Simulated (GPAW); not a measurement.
Entries from a set of simulations; values are calculated unless marked as measured.

```xyz
4
Lattice="1.802 1.040 3.032 -1.802 1.040 3.032 0.000 -2.080 3.032" Properties=species:S:1:pos:R:3 pbc="T T T" subject="Quasiparticle gap of Li2HN (R3m) in GPAW" method="DFT, LDA, plane waves, PAW (and 1 further level or step)" program="GPAW 26.7.0" settings_of_one_run="cutoff 600 eV, GPAW PAW setups 1.2.1 data release, 4×4×4 k-mesh, nbands 87" cost="4 runs, 43 s in all on 4 MPI ranks of Arm Neoverse V1, shared host (the runs of this entry)" notes="The cell and positions are those that the Materials Project relaxed with its own functionals (PBE, PBE+U or r2SCAN), kept fixed. Bands and cutoff are finite, so the gap is not at the basis limit. The miss can reach some tenths of an eV and take either sign; the mesh is an error of its own. The 4×4×4 mesh is coarse for this cell, which bears on the long-range parts of exchange and screening." lda_gap="2.42 eV, direct" g0w0_gap_on_the_mesh="4.07 eV" gw_settings="4×4×4 mesh, 77 bands, screening to 100 eV, Godby-Needs plasmon pole" known_limits="not at the basis limit; coarse k mesh"
Li    0.000    0.000    2.567
Li    0.000    0.000    6.798
H     0.000    0.000    0.805
N     0.000    0.000    8.870
```

[Paths, hosts, dates, memory and timing lines, banners, echoed tables and standing remarks are left out of the program output.]

[Logs are printed without paths, hosts, clocks, repeated set-up lines and the standing remarks that a program may print on its own settings, such as how far it seeks lower states.]

[Runs of the session that timed out or met a known fault of the program may be left out.]

[Hosts, paths, dates, database ids (printed as entryN), source tags and the programs' standing remarks are cut or masked in the printed files.]
